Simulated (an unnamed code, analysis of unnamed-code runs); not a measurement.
# Migration in RbIO3 (R3m): V_O hop (3.2 Å), charge 0, part 2 of 4

Aim: the barrier of one jump in RbIO3 (R3m) at charge 0: V_O hop (3.2 Å). The model is a cell of 40 host atoms with 1 O taken out; O is the atom that moves.

unnamed code; plane-wave PAW DFT, PBEsol; nudged elastic band between two relaxed defect structures.

So far: Starting point; Relaxation of the start point, charge 0.

### Step 3. Relaxation of the end point, charge 0

Level of this step: plane-wave PAW DFT, PBEsol; relaxation of all atoms of a defect supercell (unnamed code).

The end point is relaxed in the same cell and settings, so that the two energies compare.

q0.end/input.yaml

```yaml
crystal:
  lattice:
    - [6.3097454, 3.64293324, 5.22176751]
    - [-6.3097454, 3.64293324, 5.22176751]
    - [0.0, -7.28586638, 5.22176758]
  atoms:
    - { symbol: Rb, position: [0.2571769, 0.2571769, 0.2571769] }
    - { symbol: I, position: [0.00137521, 0.00137521, 0.00137521] }
[... 3 atom lines left out ...]
    - { symbol: Rb, position: [0.2571769, 0.2571769, 0.7571769] }
[... 13 atom lines left out ...]
    - { symbol: O, position: [0.29807874, 0.51960958, 0.51960958] }
[... 2 atom lines left out ...]
    - { symbol: O, position: [0.51960958, 0.29807874, 0.01960958] }
[... 2 atom lines left out ...]
    - { symbol: Rb, position: [0.7571769, 0.2571769, 0.7571769] }
[... 1 atom line left out ...]
    - { symbol: O, position: [0.51960958, 0.01960958, 0.79807874] }
[... 2 atom lines left out ...]
    - { symbol: I, position: [0.50137521, 0.50137521, 0.00137521] }
[... 1 atom line left out ...]
    - { symbol: O, position: [0.51960958, 0.51960958, 0.29807874] }
[... 1 atom line left out ...]
    - { symbol: Rb, position: [0.7571769, 0.7571769, 0.7571769] }
    - { symbol: I, position: [0.50137521, 0.50137521, 0.50137521] }
    - { symbol: O, position: [0.51960958, 0.79807874, 0.51960958] }
    - { symbol: O, position: [0.518266, 0.300971, 0.518266] }
    - { symbol: O, position: [0.79807874, 0.51960958, 0.51960958] }
basis:
  ecutwfc: 420
  xc_grid: 2
hamiltonian:
  xc: pbesol
kpoints:
  mp_grid: { grid: [1, 1, 1], shift: [0.25, 0.25, 0.25] }
scf:
  occupations: { method: fixed }
  max_iter: 80
output:
  forces: true
relax:
  f_tol: 0.02
  max_steps: 70
  random_displacement: { amplitude: 0.03, seed: 4737 }
```

On the command line:

```console
$ dft run input.yaml --threads 4 --pin off --max-ram 7536MiB --backend cpu --events-out ev --progress --plain --runs-dir out
```

Numbers of over 12 decimals in the logs are rounded to 6 here.

Log:

```text
[...]
Crystal: 39 atoms, lattice volume = 720.165 Å³
Basis set: ecut = 420 eV, 14075 PW (Γ), exchange–correlation on 120×120×120 points (8 copies of the dense FFT grid, shifted against one another)
Bands: 212, of which v1, the nominal top of the filled ones, is band 173 counted from 1 (172 counted from 0)
Symmetry: 1 space group operations
k-points: 1
[...]
SCF iter   1: F=—  HF=-98072.689382 eV  |F-HF|=—  |Δ(HF+E_count)|=         —  Δρ=1.31e-2  dr2=1.08e0  ethr=1.77e-3  ⟨swp⟩=6.0  Hψ=822  notcnv=0  defer=34
[...]
SCF iter   8: F=-98072.410984 eV  HF=-98072.410984 eV  |F-HF|=4.46e-7  |Δ(HF+E_count)|=   4.24e-7  Δρ=1.43e-5  dr2=1.77e-6  ethr=2.89e-9  ⟨swp⟩=3.0  Hψ=766  notcnv=0
SCF 1 converged in 8 iterations: F = -98072.410984 eV  dr2 = 1.77e-6
[...]
- { symbol: I, position: [0.002088, 0.503041, -0.004361] }
    - { symbol: O, position: [0.019231, 0.798245, 0.025301] }
    - { symbol: O, position: [0.022480, 0.513224, 0.298346] }
[...]
- { symbol: Rb, position: [0.247596, 0.767565, 0.760242] }
    - { symbol: I, position: [0.001837, 0.501682, 0.502062] }
[...]
- { symbol: Rb, position: [0.748769, 0.265049, 0.252080] }
    - { symbol: I, position: [0.502632, 0.002524, -0.004407] }
[...]
- { symbol: Rb, position: [0.767050, 0.248068, 0.760144] }
    - { symbol: I, position: [0.501214, 0.002142, 0.502098] }
[...]
- { symbol: Rb, position: [0.748785, 0.749071, 0.254274] }
    - { symbol: I, position: [0.499776, 0.500177, -0.013826] }
[...]
- { symbol: O, position: [0.798298, 0.521048, 0.015559] }
    - { symbol: Rb, position: [0.768487, 0.768873, 0.755203] }
    - { symbol: I, position: [0.501921, 0.502243, 0.521915] }
    - { symbol: O, position: [0.521081, 0.798418, 0.519858] }
    - { symbol: O, position: [0.521408, 0.300075, 0.551654] }
    - { symbol: O, position: [0.798095, 0.521463, 0.519714] }
[key lines of the parts left out:]
SCF converged after 8 iterations
Free energy (F): -98073.030438 eV
Fermi energy:    6.434897 eV
```

The job ended after 47 s (4 threads of Arm Neoverse V2, shared host; peak memory 1 GiB; 3 min of CPU time).

Relaxation path:

```
step  energy less that of the first step (eV)  largest force component (eV/Å)
   1                                   0.0000                          1.9213
   2                                  -0.4535                          0.9474
   3                                  -0.5900                          0.3079
   4                                  -0.6094                          0.1524
   5                                  -0.6133                          0.0687
   6                                  -0.6155                          0.0431
   7                                  -0.6175                          0.0332
   8                                  -0.6193                          0.0230
   9                                  -0.6195                          0.0133
```

The atoms that moved most (Å, from the sites as typed, ahead of the random displacement, the mean shift of all atoms taken out):

```
atom      dx      dy      dz  length
 O38   0.027  -0.236   0.186   0.302
 O20  -0.002  -0.222   0.190   0.292
 O33  -0.002  -0.218   0.026   0.219
 I36   0.000  -0.145   0.115   0.185
 O15  -0.053   0.073  -0.120   0.150
 O23   0.052   0.073  -0.120   0.150
Rb35   0.000   0.097   0.110   0.147
 I31  -0.001   0.100  -0.094   0.137
```

Neighbours of O38 at the end:

```
atom  distance (Å)
 I36         1.836
 I27         2.719
 O20         2.798
 O33         2.804
Rb26         2.932
 Rb6         3.074
 O39         3.200
 O10         3.241
```

Numbers from this step:

- free energy: -98073.0304 eV
- largest move from the ideal geometry of this structure, a common shift of the far atoms taken out: 0.3320 Å

The relaxation gained 0.619 eV and ended with a largest force component of 0.013 eV/Å. The end lies within 1 meV of the start.

(Continued in part 3 of 4.)

[Logs are printed without paths, hosts, clocks, repeated set-up lines and the standing remarks that a program may print on its own settings, such as how far it seeks lower states.]

[Hosts, paths, dates, database ids (printed as entryN), source tags and the programs' standing remarks are cut or masked in the printed files.]
